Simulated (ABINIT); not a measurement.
**BaLiF3 (Pm-3m): G0W0 in ABINIT against the bands in the screening**

Wanted: the cheapest bands in the screening that holds the gap of BaLiF3 (Pm-3m).

Method: LDA and many-body steps on it, plane waves, in ABINIT 10.8.3.

## (1) Starting point

Symmetry: Pm-3m, No. 221, cubic system. Conventional cell: a = 3.989 Å, b = 3.989 Å, c = 3.989 Å, α = 90.00°, β = 90.00°, γ = 90.00°. Ba has 12 F at 2.82 Å nearest. Nearest to Li lie 6 F at 1.99 Å. Nearest to F lie 2 Li at 1.99 Å and 4 Ba at 2.82 Å. Farther neighbours and most contacts between anions are not listed.

The cell and positions are those that the Materials Project relaxed with its own functionals (PBE, PBE+U or r2SCAN), kept fixed. Spin-orbit coupling is left out unless a step names it.

## (2) Screening, 2×2×2 mesh, 25 bands, screening to 106.1 eV

This step: ABINIT 10.8.3; RPA screening on LDA, plane waves, norm-conserving pseudopotentials.

The RPA dielectric matrix is built and inverted for each q.

The input, run.abi:

```
acell 3*1.0 Angstrom
rprim 
  3.988581640000 0.000000000000 0.000000000000
  0.000000000000 3.988581640000 0.000000000000
  0.000000000000 0.000000000000 3.988581640000
ntypat 3
znucl 56 3 9
natom 5
typat 1 2 3 3 3
xred 
  0.000000000000 0.000000000000 0.000000000000
  0.500000000000 0.500000000000 0.500000000000
  0.000000000000 0.500000000000 0.500000000000
  0.500000000000 0.500000000000 0.000000000000
  0.500000000000 0.000000000000 0.500000000000
pp_dirpath "pseudos"
pseudos "Ba.upf, Li.upf, F.upf"
ecut 36
ngkpt 2 2 2
nshiftk 1
shiftk 0 0 0
kptopt 1
chksymbreak 0
istwfk *1
occopt 1
irdwfk 1
optdriver 3
nband 25
ecuteps 3.9
inclvkb 2
awtr 1
symchi 1
indata_prefix "in"
outdata_prefix "out"
tmpdata_prefix "tmp"
```

Run with:

```sh
> OMP_NUM_THREADS=1 mpirun -n 4 abinit run.abi > log
```

Output:

```text
.Version 10.8.3 of ABINIT. v10.8.2 released Aug 2026.

 Symmetries : space group Pm -3 m (#221); Bravais cP (primitive cubic)
[... echo of the input left out ...]
== DATASET  1 ==================================================================
-   mpi_nproc: 4, omp_nthreads: 1 (-1 if OMP is not activated)

--- !DatasetInfo
iteration_state: {dtset: 1, }
dimensions: {natom: 5, nkpt: 4, mband: 25, nsppol: 1, nspinor: 1, nspden: 1, mpw: 4468, }
cutoff_energies: {ecut:  36.0, pawecutdg:  -1.0, }
electrons: {nelect:   3.40000000E+01, charge:   0.00000000E+00, occopt:   1.00000000E+00, tsmear:   1.00000000E-02, }

 SCREENING: Calculation of the susceptibility and dielectric matrices

 Based on a program developped by R.W. Godby, V. Olevano, G. Onida, and L. Reining.
 Incorporated in ABINIT by V. Olevano, G.-M. Rignanese, and M. Torrent.
.Using double precision arithmetic ; gwpc =  8

[... cell and pseudopotentials left out ...]
--------------------------------------------------------------------------------

 ==== K-mesh for the wavefunctions ====
 Number of points in the irreducible wedge :     4
[... list of points left out ...]
 Together with 48 symmetry operations and time-reversal symmetry
 yields     8 points in the full Brillouin Zone.

 ==== Q-mesh for the screening function ====
 Number of points in the irreducible wedge :     4
[... list of points left out ...]
 Together with 48 symmetry operations and time-reversal symmetry
 yields     8 points in the full Brillouin Zone.

 setmesh: FFT mesh size selected  =    27x   27x   27
          total number of points  =        19683

 vcoul_init : cutoff-mode = AUXILIARY_FUNCTION
 q-points for optical limit:   1
     1)      0.000010    0.000020    0.000030

- screening: taking advantage of time-reversal symmetry
- Maximum band index for partially occupied states nbvw = 17
- Remaining bands to be divided among processors   nbcw = 8
- Number of bands treated by each node ~2

 Number of electrons calculated from density =   34.0000; Expected =   34.0000
 average of density, n =  0.079401
 r_s =    1.4433
 omega_plasma =   27.1812 [eV]

 calculating chi0 at frequencies [eV] :
  1    0.000000E+00    0.000000E+00
  2    0.000000E+00    2.718123E+01

--------------------------------------------------------------------------------
  q-point number  1        q = ( 0.000000, 0.000000, 0.000000) [r.l.u.]
--------------------------------------------------------------------------------
[... chi0 elements left out ...]
 For q-point:  0.000010 0.000020 0.000030
  dielectric constant =   2.3081
  dielectric constant without local fields =   2.4771

  Average fulfillment of the sum rule on Im[epsilon] for q-point    1 :     11.05  [%]
[... wings left out ...]
  q-point number  2        q = ( 0.500000, 0.000000, 0.000000) [r.l.u.]
--------------------------------------------------------------------------------
[... chi0 elements left out ...]
  Average fulfillment of the sum rule on Im[epsilon] for q-point    2 :     19.91  [%]

 [... 2 further q-points ...]
```

Run time: 3.7 s. Hardware: 4 MPI ranks of Arm Neoverse V1, shared host; peak memory 0.48 GiB.

Numbers from this step:

```
ε∞ with local fields, on this mesh, along the program's q direction : 2.308
the same without local fields                                       : 2.477
plasma frequency                                                    : 27.18 eV
plane waves in the screening matrix                                 : 171
```

Local fields lower ε∞ by 7 %. On a Γ-centred mesh this coarse the value itself is usually too large, while a short band sum pulls it down.

## (3) 25 bands

The self-energy is evaluated for the states that the input lists, and the levels follow from it, in one-shot runs by the linearised quasiparticle equation.

This step: G0W0 on LDA, plane waves, norm-conserving pseudopotentials.

run.abi: that of step 2 with these lines changed.

```diff
@@ -26,8 +26,15 @@
 irdwfk 1
-optdriver 3
-nband 25
+optdriver 4
+nband 43
+gwcalctyp 0
+ecutsigx 36
+symsigma 1
+nkptgw 1
+kptgw 
+  0.0000000000 0.0000000000 0.0000000000
+bdgw 
+  15 19
 ecuteps 3.9
-inclvkb 2
-awtr 1
-symchi 1
+irdscr 1
+ppmodel 1
 indata_prefix "in"
```

Output:

```text
.Version 10.8.3 of ABINIT. v10.8.2 released Aug 2026.

 Symmetries : space group Pm -3 m (#221); Bravais cP (primitive cubic)
[... echo of the input left out ...]
== DATASET  1 ==================================================================
-   mpi_nproc: 4, omp_nthreads: 1 (-1 if OMP is not activated)

--- !DatasetInfo
iteration_state: {dtset: 1, }
dimensions: {natom: 5, nkpt: 4, mband: 43, nsppol: 1, nspinor: 1, nspden: 1, mpw: 4468, }
cutoff_energies: {ecut:  36.0, pawecutdg:  -1.0, }
electrons: {nelect:   3.40000000E+01, charge:   0.00000000E+00, occopt:   1.00000000E+00, tsmear:   1.00000000E-02, }

 SIGMA: Calculation of the GW corrections

 Based on a program developped by R.W. Godby, V. Olevano, G. Onida, and L. Reining.
 Incorporated in ABINIT by V. Olevano, G.-M. Rignanese, and M. Torrent.
.Using double precision arithmetic ; gwpc =  8

[... cell and pseudopotentials left out ...]
--------------------------------------------------------------------------------

 ==== K-mesh for the wavefunctions ====
 Number of points in the irreducible wedge :     4
[... list of points left out ...]
 Together with 48 symmetry operations and time-reversal symmetry
 yields     8 points in the full Brillouin Zone.

 ==== Q-mesh for screening function ====
 Number of points in the irreducible wedge :     4
[... list of points left out ...]
 Together with 48 symmetry operations and time-reversal symmetry
 yields     8 points in the full Brillouin Zone.

 vcoul_init : cutoff-mode = AUXILIARY_FUNCTION
 q-points for optical limit:   1
     1)      0.000010    0.000020    0.000030
 setmesh: FFT mesh size selected  =    45x   45x   45
          total number of points  =        91125

 Number of electrons calculated from density =   34.0000; Expected =   34.0000
 average of density, n =  0.079401
 r_s =    1.4433
 omega_plasma =   27.1812 [eV]

 === KS Band Gaps ===
  >>>> For spin  1
   Minimum direct gap =   6.5504 [eV], located at k-point      :   0.0000  0.0000  0.0000
   Fundamental gap    =   6.5504 [eV], Top of valence bands at :   0.0000  0.0000  0.0000
                                       Bottom of conduction at :   0.0000  0.0000  0.0000
 SIGMA fundamental parameters:
 PLASMON POLE MODEL  1
 number of plane-waves for SigmaX                 4385
 number of plane-waves for SigmaC and W            171
 number of plane-waves for wavefunctions          4385
 number of bands                                    43
 number of independent spin polarizations            1
 number of spinorial components                      1
 number of k-points in IBZ                           4
 number of q-points in IBZ                           4
 number of symmetry operations                      48
 number of k-points in BZ                            8
 number of q-points in BZ                            8
 number of frequencies for dSigma/dE                 9
 frequency step for dSigma/dE [eV]                0.25
 number of omega for Sigma on real axis              0
 max omega for Sigma on real axis  [eV]           0.00
 zcut for avoiding poles [eV]                     0.10

 EPSILON^-1 parameters (SCR file):
 dimension of the eps^-1 matrix on file            171
 dimension of the eps^-1 matrix used               171
 number of plane-waves for wavefunctions          4385
 number of bands                                    25
 number of q-points in IBZ                           4
 number of frequencies                               2
 number of real frequencies                          1
 number of imag frequencies                          1

 matrix elements of self-energy operator (all in [eV])

 Perturbative Calculation

--- !SelfEnergy_ee
iteration_state: {dtset: 1, }
kpoint     : [   0.000,    0.000,    0.000, ]
spin       : 1
KS_gap     :    6.550
QP_gap     :   11.235
Delta_QP_KS:    4.684
data: !SigmaeeData |
     Band     E0 <VxcDFT>   SigX SigC(E0)      Z dSigC/dE  Sig(E)    E-E0       E
       15   1.789 -22.500 -29.824   4.767   0.790  -0.266 -24.520  -2.021  -0.231
       16   1.789 -22.500 -29.824   4.767   0.790  -0.266 -24.520  -2.021  -0.231
       17   1.789 -22.500 -29.824   4.767   0.790  -0.266 -24.520  -2.021  -0.231
       18   8.340 -10.222  -4.967  -2.239   0.883  -0.132  -7.558   2.664  11.004
       19   8.340 -10.222  -4.967  -2.239   0.883  -0.132  -7.558   2.664  11.004

== END DATASET(S) ==============================================================
================================================================================

 -outvars: echo values of variables after computation  --------
           etotal      0.0000000000E+00
            nband          43
             nkpt           4
          spgroup         221
 [... the other variables as echoed above ...]

 Calculation completed.
```

It took 3.6 s on 4 MPI ranks; peak memory 0.6 GiB; 14 s of CPU time.

Numbers from this step:

```
G0W0 gap on the points computed              : 11.23 eV
starting gap on the mesh                     : 6.550 eV
k of the valence top                         : 0, 0, 0
k of the conduction bottom                   : 0, 0, 0
Z at the valence top                         : 0.79
Z at the conduction bottom                   : 0.883
least direct G0W0 gap on the computed points : 11.23 eV
```

The gap on the mesh goes from 6.55 eV to 11.23 eV, a correction of +4.68 eV.

## (4) Screening, 2×2×2 mesh, 43 bands, screening to 106.1 eV

This step: RPA screening on LDA, plane waves, norm-conserving pseudopotentials.

run.abi: that of step 3 with these lines changed.

```diff
@@ -26,15 +26,8 @@
 irdwfk 1
-optdriver 4
+optdriver 3
 nband 43
-gwcalctyp 0
-ecutsigx 36
-symsigma 1
-nkptgw 1
-kptgw 
-  0.0000000000 0.0000000000 0.0000000000
-bdgw 
-  15 19
 ecuteps 3.9
-irdscr 1
-ppmodel 1
+inclvkb 2
+awtr 1
+symchi 1
 indata_prefix "in"
```

Output:

```text
.Version 10.8.3 of ABINIT. v10.8.2 released Aug 2026.

 Symmetries : space group Pm -3 m (#221); Bravais cP (primitive cubic)
[... echo of the input left out ...]
== DATASET  1 ==================================================================
-   mpi_nproc: 4, omp_nthreads: 1 (-1 if OMP is not activated)

--- !DatasetInfo
iteration_state: {dtset: 1, }
dimensions: {natom: 5, nkpt: 4, mband: 43, nsppol: 1, nspinor: 1, nspden: 1, mpw: 4468, }
cutoff_energies: {ecut:  36.0, pawecutdg:  -1.0, }
electrons: {nelect:   3.40000000E+01, charge:   0.00000000E+00, occopt:   1.00000000E+00, tsmear:   1.00000000E-02, }

 SCREENING: Calculation of the susceptibility and dielectric matrices

 Based on a program developped by R.W. Godby, V. Olevano, G. Onida, and L. Reining.
 Incorporated in ABINIT by V. Olevano, G.-M. Rignanese, and M. Torrent.
.Using double precision arithmetic ; gwpc =  8

[... cell and pseudopotentials left out ...]
--------------------------------------------------------------------------------

 ==== K-mesh for the wavefunctions ====
 Number of points in the irreducible wedge :     4
[... list of points left out ...]
 Together with 48 symmetry operations and time-reversal symmetry
 yields     8 points in the full Brillouin Zone.

 ==== Q-mesh for the screening function ====
 Number of points in the irreducible wedge :     4
[... list of points left out ...]
 Together with 48 symmetry operations and time-reversal symmetry
 yields     8 points in the full Brillouin Zone.

 setmesh: FFT mesh size selected  =    27x   27x   27
          total number of points  =        19683

 vcoul_init : cutoff-mode = AUXILIARY_FUNCTION
 q-points for optical limit:   1
     1)      0.000010    0.000020    0.000030

- screening: taking advantage of time-reversal symmetry
- Maximum band index for partially occupied states nbvw = 17
- Remaining bands to be divided among processors   nbcw = 26
- Number of bands treated by each node ~6

 Number of electrons calculated from density =   34.0000; Expected =   34.0000
 average of density, n =  0.079401
 r_s =    1.4433
 omega_plasma =   27.1812 [eV]

 calculating chi0 at frequencies [eV] :
  1    0.000000E+00    0.000000E+00
  2    0.000000E+00    2.718123E+01

--------------------------------------------------------------------------------
  q-point number  1        q = ( 0.000000, 0.000000, 0.000000) [r.l.u.]
--------------------------------------------------------------------------------
[... chi0 elements left out ...]
 For q-point:  0.000010 0.000020 0.000030
  dielectric constant =   2.6396
  dielectric constant without local fields =   2.8390

  Average fulfillment of the sum rule on Im[epsilon] for q-point    1 :     28.00  [%]
[... wings left out ...]
  q-point number  2        q = ( 0.500000, 0.000000, 0.000000) [r.l.u.]
--------------------------------------------------------------------------------
[... chi0 elements left out ...]
  Average fulfillment of the sum rule on Im[epsilon] for q-point    2 :     38.94  [%]

 [... 2 further q-points ...]
```

It took 5.1 s on 4 MPI ranks; peak memory 0.47 GiB.

Numbers from this step:

| Property | Result |
| --- | --- |
| ε∞ with local fields, on this mesh, along the program's q direction | 2.640 |
| the same without local fields | 2.839 |
| plasma frequency | 27.18 eV |
| plane waves in the screening matrix | 171 |

[end of part 1 of 2]

[Paths, hosts, dates, memory and timing lines, banners, echoed tables and standing remarks are left out of the program output.]

[Logs are printed without paths, hosts, clocks, repeated set-up lines and the standing remarks that a program may print on its own settings, such as how far it seeks lower states.]

[Runs of the session that timed out or met a known fault of the program may be left out.]

[Hosts, paths, dates, database ids (printed as entryN), source tags and the programs' standing remarks are cut or masked in the printed files.]

[G0W0 gaps are taken among the corrected bands and points alone; a level outside them can change the order at an edge.]

[Where the unnamed code stands beside ABINIT at settings called matched, ABINIT's density can come from a denser mesh and the files from another edition; pairs whose starting gaps differed by over 0.03 eV were left out, so agreement reads better than it is.]
